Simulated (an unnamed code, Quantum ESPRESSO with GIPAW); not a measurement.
# 43Ca and 19F NMR of CaZnF4, calculated

The task is to compute NMR shifts of CaZnF4 site by site and to simulate its spectra.

Method: DFT, PBEsol, plane-wave PAW (pslibrary 1.0.0 recipes), scalar-relativistic, GIPAW; a patched development version of the program, in Quantum ESPRESSO with GIPAW 8.0dev (patched build).

### Step 1. The structure

The structure is tetragonal, space group I4_1/a (No. 88). The conventional cell has a = 5.323 Å, b = 5.323 Å, c = 11.012 Å, α = 90.00°, β = 90.00°, γ = 90.00°. Nearest to Zn lie 4 F at 1.94 Å. Nearest to Ca lie 8 F at 2.34 to 2.38 Å. Nearest to F lie 1 Zn at 1.94 Å and 2 Ca at 2.34 to 2.38 Å. Farther neighbours and most contacts between anions are not listed.

The cell is an entry of the Crystallography Open Database; it need not be the form that is stable at ambient conditions.

This structure had its atoms relaxed beforehand (DFT, PBEsol, plane-wave PAW (pslibrary 1.0.0 recipes), Quantum ESPRESSO with GIPAW), starting from the database entry, since shieldings follow bond lengths closely.

### Step 2. Ground state

The shielding is a linear response of the occupied states, which this run provides. It is converged far beyond what an energy needs, since the response uses the wavefunctions themselves. No empty states are asked for: the response is solved without them. The mesh has a spacing of 0.42 Å⁻¹ at most. The PAW files were made with ld1.x from the pslibrary 1.0.0 recipes, with GIPAW reconstruction switched on (the recipe of F slightly mended, as the packaged one fails to give a sound file).

scf.in reads:

```
&control
  calculation = 'scf'
  prefix = 'x'
  outdir = './tmp/'
  pseudo_dir = './'
/
&system
  ibrav = 0
  nat = 12
  ntyp = 3
  ecutwfc = 55
  ecutrho = 330
  nbnd = 50
/
&electrons
  conv_thr = 1.0d-10
  mixing_beta = 0.7
  electron_maxstep = 100
/
ATOMIC_SPECIES
  Zn 65.380 Zn.pbesol-dn-kjpaw_psl.1.0.0-gipaw.UPF
  Ca 40.078 Ca.pbesol-spn-kjpaw_psl.1.0.0-gipaw.UPF
  F 18.998 F.pbesol-n-kjpaw_psl.1.0.0-gipaw.UPF
CELL_PARAMETERS angstrom
  -2.66150000 2.66150000 5.50600000
  2.66150000 -2.66150000 5.50600000
  2.66150000 2.66150000 -5.50600000
ATOMIC_POSITIONS crystal
  Zn 0.75000000 0.25000000 0.50000000
  Zn 0.00000000 0.00000000 0.00000000
  Ca 0.25000000 0.75000000 0.50000000
  Ca 0.50000000 0.50000000 0.00000000
  F 0.17795148 0.73960364 0.09050090
  F 0.83745058 0.42795148 0.93834784
  F 0.64910274 0.08745058 0.90949910
  F 0.48960364 0.89910274 0.06165216
  F 0.57204852 0.51039636 0.40949910
  F 0.91254942 0.82204852 0.56165216
  F 0.10089726 0.16254942 0.59050090
  F 0.26039636 0.35089726 0.43834784
K_POINTS automatic
  4 4 4 0 0 0
```

Launch:

```
$ mpirun -np 4 pw.x -nk 4 -in scf.in > scf.out
```

Log:

```text
using ibrav=0 with symmetry is DISCOURAGED, use correct ibrav instead

     bravais-lattice index     =            0
     lattice parameter (alat)  =      12.6037  a.u.
     unit-cell volume          =    1052.7997 (a.u.)^3
     number of atoms/cell      =           12
     number of atomic types    =            3
     number of electrons       =       100.00
     number of Kohn-Sham states=           50
     kinetic-energy cutoff     =      55.0000  Ry
     charge density cutoff     =     330.0000  Ry
     scf convergence threshold =      1.0E-10
     mixing beta               =       0.7000
     number of iterations used =            8  plain     mixing
     Exchange-correlation= SLA-PW-PSX-PSC
                           (   1   4  10   8   0   0   0)
[...]
Zn               12.00    65.38000     Zn( 1.00)
     Ca               10.00    40.07800     Ca( 1.00)
     F                 7.00    18.99800     F ( 1.00)

      8 Sym. Ops., with inversion, found ( 4 have fractional translation)
[...]
number of k points=    14
[...]
Dense  grid:   106453 G-vectors     FFT dimensions: (  80,  80,  80)

     Smooth grid:    58077 G-vectors     FFT dimensions: (  60,  60,  60)

     Check: negative core charge=   -0.000003

     Initial potential from superposition of free atoms

     starting charge      99.9838, renormalised to     100.0000
     Starting wfcs are   66 randomized atomic wfcs

     Self-consistent Calculation

     iteration #  1     ecut=    55.00 Ry     beta= 0.70
     Davidson diagonalization with overlap
     ethr =  1.00E-02,  avg # of iterations =  2.0

     total energy              =   -1216.25761803 Ry
     estimated scf accuracy    <       1.34120945 Ry

     iteration #  2     ecut=    55.00 Ry     beta= 0.70
     Davidson diagonalization with overlap
     ethr =  1.34E-03,  avg # of iterations =  4.2

     total energy              =   -1216.79823311 Ry
     estimated scf accuracy    <       1.19452602 Ry

     iteration #  3     ecut=    55.00 Ry     beta= 0.70
     Davidson diagonalization with overlap
     ethr =  1.19E-03,  avg # of iterations =  2.0

     total energy              =   -1216.98660674 Ry
     estimated scf accuracy    <       0.03239468 Ry

[...]
total energy              =   -1217.03634796 Ry
[...]
iteration # 12     ecut=    55.00 Ry     beta= 0.70
     Davidson diagonalization with overlap
     ethr =  1.50E-12,  avg # of iterations = 10.6

     total energy              =   -1217.03634798 Ry
     estimated scf accuracy    <          5.1E-10 Ry

     iteration # 13     ecut=    55.00 Ry     beta= 0.70
     Davidson diagonalization with overlap
     ethr =  5.13E-13,  avg # of iterations =  2.9

     End of self-consistent calculation
     [one-electron energies left out]

!    total energy              =   -1217.03634798 Ry
     total all-electron energy =    -11491.853469 Ry
     estimated scf accuracy    <          4.5E-12 Ry

     The total energy is the sum of the following terms:
     one-electron contribution =    -372.20423386 Ry
     hartree contribution      =     262.81494767 Ry
     xc contribution           =    -193.44256375 Ry
     ewald contribution        =    -525.60775674 Ry
     one-center paw contrib.   =    -388.59674129 Ry

     convergence has been achieved in  13 iterations
[...]
JOB DONE.
```

Run time: 1.7 min. Hardware: 4 MPI ranks of Arm Neoverse V1, shared host; peak memory 1 GiB; 6.7 min of CPU time.

It converged in 13 cycles to an estimated accuracy of 4e-12 Ry, on 14 irreducible k-points.

### Step 3. Magnetic response

The job finds the current that a weak uniform field induces (applied as a long wave, q_gipaw) and the field that this current makes at each nucleus. On atoms with p or d valence electrons much of the paramagnetic part arises close to the nucleus, where the PAW partial waves rebuild the true states. pawproj makes the reconstruction use the PAW data sets' own projectors.

nmr.in reads:

```
&inputgipaw
  job = 'nmr'
  prefix = 'x'
  tmp_dir = './tmp/'
  restart_mode = 'from_scratch'
  verbosity = 'low'
  q_gipaw = 0.01
  spline_ps = .true.
  conv_threshold = 1.0d-11
  use_nmr_macroscopic_shape = .false.
  pawproj(1) = .true.
  pawproj(2) = .true.
  pawproj(3) = .true.
/
```

Launch:

```
$ mpirun -np 4 gipaw.x -in nmr.in > nmr.out
```

Log:

```text
[banner, memory and clock lines left out]
[a note of our patched build left out]

     Parallelizing q-star over 1 images

     IMPORTANT: XC functional enforced from input :
     Exchange-correlation= PBESOL
                           (   1   4  10   8   0   0   0)
     Any further DFT definition will be discarded
     Please, verify this is what you really want

     Check: negative core charge=   -0.000003
[...]
projs nearly linearly dependent: l=0  n1,n2= 1, 2  s=  0.99168239
[...]
alpha_pv=     72.2808 eV

     spline_ps is .false., expect some extrapolation errors

     q-space interpolation up to    66.00 Rydberg

     GIPAW job: nmr
     NMR macroscopic correction: no
[...]
Computing the magnetic susceptibility     isolve=0    ethr=  0.1000E-10
     Starting from scratch
     k-point #    1 of    14      pool #  1    cpu time:       1.9
[...]
End of magnetic susceptibility calculation

     f-sum rule (1st term):
           -77.6906          0.0000          0.0000
            -0.0000        -77.6906         -0.0000
            -0.0000          0.0000        -77.6454

     f-sum rule (2nd term):
            -3.5115         -0.0000         -0.0000
             0.0000         -3.5115          0.0000
            -0.0000         -0.0000         -3.5567

     f-sum rule (should be   -81.1836):
           -81.2021         -0.0000          0.0000
             0.0000        -81.2021         -0.0000
            -0.0000          0.0000        -81.2020

[... susceptibilities left out ...]
     Contributions to the NMR chemical shifts: -------------------------------

     Macroscopic shape contribution in ppm:                    0.00
             0.0000          0.0000          0.0000
             0.0000          0.0000          0.0000
             0.0000          0.0000          0.0000

     Core contribution in ppm:

     Atom  1  Zn  pos: (  0.000000  0.399051  0.412770)  core sigma:        2274.59
     Atom  2  Zn  pos: (  0.000000  0.000000  0.000000)  core sigma:        2274.59
     Atom  3  Ca  pos: (  0.399051  0.000000  0.412770)  core sigma:        1264.01
     Atom  4  Ca  pos: (  0.000000  0.000000  0.825540)  core sigma:        1264.01
     Atom  5  F   pos: (  0.260242 -0.188013  0.682766)  core sigma:         305.83
     Atom  6  F   pos: (  0.211038  0.537860  0.269996)  core sigma:         305.83
     Atom  7  F   pos: (  0.138809  0.587064 -0.142774)  core sigma:         305.83
     Atom  8  F   pos: (  0.188013 -0.138809  1.095537)  core sigma:         305.83
     Atom  9  F   pos: (  0.138809  0.188013  0.555544)  core sigma:         305.83
     Atom 10  F   pos: (  0.188013  0.260242  0.968314)  core sigma:         305.83
     Atom 11  F   pos: (  0.260242  0.211038 -0.269996)  core sigma:         305.83
     Atom 12  F   pos: (  0.211038  0.138809  0.142774)  core sigma:         305.83

     Bare contribution in ppm:

     Atom  1  Zn  pos: (  0.000000  0.399051  0.412770)  bare sigma:          39.04
[...]
Atom  2  Zn  pos: (  0.000000  0.000000  0.000000)  bare sigma:          39.04
[...]
Atom  3  Ca  pos: (  0.399051  0.000000  0.412770)  bare sigma:         107.30
[...]
Atom  4  Ca  pos: (  0.000000  0.000000  0.825540)  bare sigma:         107.30
[...]
Atom  5  F   pos: (  0.260242 -0.188013  0.682766)  bare sigma:          87.13
[...]
Atom  6  F   pos: (  0.211038  0.537860  0.269996)  bare sigma:          87.13
[...]
Atom  7  F   pos: (  0.138809  0.587064 -0.142774)  bare sigma:          87.13
[...]
Atom  8  F   pos: (  0.188013 -0.138809  1.095537)  bare sigma:          87.13
[...]
Atom  9  F   pos: (  0.138809  0.188013  0.555544)  bare sigma:          87.13
[...]
Atom 10  F   pos: (  0.188013  0.260242  0.968314)  bare sigma:          87.13
[...]
Atom 11  F   pos: (  0.260242  0.211038 -0.269996)  bare sigma:          87.13
[...]
Atom 12  F   pos: (  0.211038  0.138809  0.142774)  bare sigma:          87.13
[...]
Diamagnetic contribution in ppm:

     Atom  1  Zn  pos: (  0.000000  0.399051  0.412770)  dia sigma:         215.46
[...]
Atom  2  Zn  pos: (  0.000000  0.000000  0.000000)  dia sigma:         215.46
[...]
Atom  3  Ca  pos: (  0.399051  0.000000  0.412770)  dia sigma:          -3.48
[...]
Atom  4  Ca  pos: (  0.000000  0.000000  0.825540)  dia sigma:          -3.48
[...]
Atom  5  F   pos: (  0.260242 -0.188013  0.682766)  dia sigma:          43.06
[...]
Atom  6  F   pos: (  0.211038  0.537860  0.269996)  dia sigma:          43.06
[...]
Atom  7  F   pos: (  0.138809  0.587064 -0.142774)  dia sigma:          43.06
[...]
Atom  8  F   pos: (  0.188013 -0.138809  1.095537)  dia sigma:          43.06
[...]
Atom  9  F   pos: (  0.138809  0.188013  0.555544)  dia sigma:          43.06
[...]
Atom 11  F   pos: (  0.260242  0.211038 -0.269996)  dia sigma:          43.06
[...]
Atom 12  F   pos: (  0.211038  0.138809  0.142774)  dia sigma:          43.06
[...]
Paramagnetic contribution in ppm:

     Atom  1  Zn  pos: (  0.000000  0.399051  0.412770)  para sigma:         957.22
[...]
Atom  2  Zn  pos: (  0.000000  0.000000  0.000000)  para sigma:         957.22
[...]
Atom  3  Ca  pos: (  0.399051  0.000000  0.412770)  para sigma:        -495.84
[...]
Atom  4  Ca  pos: (  0.000000  0.000000  0.825540)  para sigma:        -495.84
[...]
Atom  5  F   pos: (  0.260242 -0.188013  0.682766)  para sigma:         170.66
[...]
Atom  6  F   pos: (  0.211038  0.537860  0.269996)  para sigma:         170.66
[...]
Atom  7  F   pos: (  0.138809  0.587064 -0.142774)  para sigma:         170.66
[...]
Atom  8  F   pos: (  0.188013 -0.138809  1.095537)  para sigma:         170.66
[...]
Atom  9  F   pos: (  0.138809  0.188013  0.555544)  para sigma:         170.66
[...]
Atom 10  F   pos: (  0.188013  0.260242  0.968314)  para sigma:         170.66
[...]
Atom 11  F   pos: (  0.260242  0.211038 -0.269996)  para sigma:         170.66
[...]
Atom 12  F   pos: (  0.211038  0.138809  0.142774)  para sigma:         170.66
[...]
Paramagnetic US occ-occ contribution in ppm:

     Atom  1  Zn  pos: (  0.000000  0.399051  0.412770)  para_oo sigma:          -8.15
[...]
Atom  2  Zn  pos: (  0.000000  0.000000  0.000000)  para_oo sigma:          -8.15
[...]
Atom  3  Ca  pos: (  0.399051  0.000000  0.412770)  para_oo sigma:          -3.03
[...]
Atom  4  Ca  pos: (  0.000000  0.000000  0.825540)  para_oo sigma:          -3.03
[...]
Atom  5  F   pos: (  0.260242 -0.188013  0.682766)  para_oo sigma:          -0.67
[...]
Atom  6  F   pos: (  0.211038  0.537860  0.269996)  para_oo sigma:          -0.67
[...]
Atom  7  F   pos: (  0.138809  0.587064 -0.142774)  para_oo sigma:          -0.67
[...]
Atom  8  F   pos: (  0.188013 -0.138809  1.095537)  para_oo sigma:          -0.67
[...]
Atom  9  F   pos: (  0.138809  0.188013  0.555544)  para_oo sigma:          -0.67
[...]
Atom 10  F   pos: (  0.188013  0.260242  0.968314)  para_oo sigma:          -0.67
[...]
Atom 11  F   pos: (  0.260242  0.211038 -0.269996)  para_oo sigma:          -0.67
[...]
Atom 12  F   pos: (  0.211038  0.138809  0.142774)  para_oo sigma:          -0.67
[...]
Paramagnetic US L_R Q_R contribution in ppm:

     Atom  1  Zn  pos: (  0.000000  0.399051  0.412770)  para_lq sigma:       -1733.06
[...]
Atom  2  Zn  pos: (  0.000000  0.000000  0.000000)  para_lq sigma:       -1733.06
[...]
Atom  3  Ca  pos: (  0.399051  0.000000  0.412770)  para_lq sigma:         264.14
[...]
Atom  4  Ca  pos: (  0.000000  0.000000  0.825540)  para_lq sigma:         264.14
[...]
Atom  5  F   pos: (  0.260242 -0.188013  0.682766)  para_lq sigma:        -321.58
[...]
Atom  6  F   pos: (  0.211038  0.537860  0.269996)  para_lq sigma:        -321.58
[...]
Atom  7  F   pos: (  0.138809  0.587064 -0.142774)  para_lq sigma:        -321.58
[...]
Atom  8  F   pos: (  0.188013 -0.138809  1.095537)  para_lq sigma:        -321.58
[...]
Atom  9  F   pos: (  0.138809  0.188013  0.555544)  para_lq sigma:        -321.58
[...]
Atom 10  F   pos: (  0.188013  0.260242  0.968314)  para_lq sigma:        -321.58
[...]
Atom 11  F   pos: (  0.260242  0.211038 -0.269996)  para_lq sigma:        -321.58
[...]
Atom 12  F   pos: (  0.211038  0.138809  0.142774)  para_lq sigma:        -321.58
[...]
Total NMR chemical shifts in ppm: ---------------------------------------
     (adopting the Simpson convention for anisotropy and asymmetry)-----------

     Atom  1  Zn  pos: (  0.000000  0.399051  0.412770)  Total sigma:        1745.11
          1771.6524         -1.6217         -0.0000
             1.6217       1771.6524          0.0000
            -0.0000         -0.0000       1692.0170

     Zn      1    anisotropy:    -79.64    eta:    0.0000
[...]
Atom  2  Zn  pos: (  0.000000  0.000000  0.000000)  Total sigma:        1745.11
[... its tensor is left out ...]
     Atom  3  Ca  pos: (  0.399051  0.000000  0.412770)  Total sigma:        1133.10
          1132.8378          0.6204          0.0000
            -0.6204       1132.8378         -0.0000
             0.0000          0.0000       1133.6207

     Ca      3    anisotropy:      0.78    eta:    0.0000
[...]
Atom  4  Ca  pos: (  0.000000  0.000000  0.825540)  Total sigma:        1133.10
[... its tensor is left out ...]
     Atom  5  F   pos: (  0.260242 -0.188013  0.682766)  Total sigma:         284.42
           292.9467         -6.3751        -22.3625
            -5.3456        279.1296         -5.1927
           -27.6956         -0.7216        281.1826

     F       5    anisotropy:     42.88    eta:    0.7415
[...]
Atom  6  F   pos: (  0.211038  0.537860  0.269996)  Total sigma:         284.42
[... its tensor is left out ...]
     Atom  7  F   pos: (  0.138809  0.587064 -0.142774)  Total sigma:         284.42
[... its tensor is left out ...]
     Atom  8  F   pos: (  0.188013 -0.138809  1.095537)  Total sigma:         284.42
[... its tensor is left out ...]
     Atom  9  F   pos: (  0.138809  0.188013  0.555544)  Total sigma:         284.42
[... its tensor is left out ...]
     Atom 10  F   pos: (  0.188013  0.260242  0.968314)  Total sigma:         284.42
[... its tensor is left out ...]
     Atom 11  F   pos: (  0.260242  0.211038 -0.269996)  Total sigma:         284.42
[... its tensor is left out ...]
     Atom 12  F   pos: (  0.211038  0.138809  0.142774)  Total sigma:         284.42
[... its tensor is left out ...]
```

The job ended after 24 min (4 MPI ranks; peak memory 0.81 GiB).

The f-sum rule is met to 0.019 of 81.2 (0.02 %). Converged shieldings require that this miss be small, but a small miss does not prove them.

From the symmetric part of each tensor, with principal values σ11 ≤ σ22 ≤ σ33: σ_iso is their mean, the span is σ33 − σ11 and the skew 3(σ_iso − σ22)/span. (gipaw.x prints an anisotropy in another convention.)

```tsv
site	atom no.	atoms in cell	σ_iso (ppm)	span (ppm)	skew
Zn	1	2	1745	80	-1.00
Ca	3	2	1133	1	1.00
F	5	8	284.4	53.5	0.21
```

The macroscopic shape term is switched off. For a spherical sample the valence susceptibility of this run would add about 8 ppm to every site, a rough estimate, since the susceptibility converges slowly and lacks part of the PAW terms. Differences within the crystal don't depend on it, but shieldings of different compounds can't be compared to better than a few ppm without it.

An axis of order three or more runs through Zn and Ca, so two principal values coincide and the skew is ±1. In this run the largest span is that of Zn (site symmetry -4), with principal values 1692, 1772 and 1772 ppm.

How the isotropic values are made up (ppm). The core part is that of the free atom's core; bare is the current of the smooth valence states; the last two are what the PAW spheres add to the diamagnetic and the paramagnetic current:

```tsv
site	core	bare	reconstruction, dia	reconstruction, para
Zn	2274.6	39.0	215.5	-784.0
Ca	1264.0	107.3	-3.5	-234.7
F	305.8	87.1	43.1	-151.6
```

(Part 1 of 2 ends here.)

[Banner, clock, file and message-heading lines were taken out of the pw.x and gipaw.x logs.]

[Logs are printed without paths, hosts, clocks, repeated set-up lines and the standing remarks that a program may print on its own settings, such as how far it seeks lower states.]

[Hosts, paths, dates, database ids (printed as entryN), source tags and the programs' standing remarks are cut or masked in the printed files.]

[Where no reference line passes its bar on scatter, no shift is given, so a measured shift of this compound may stand uncompared.]
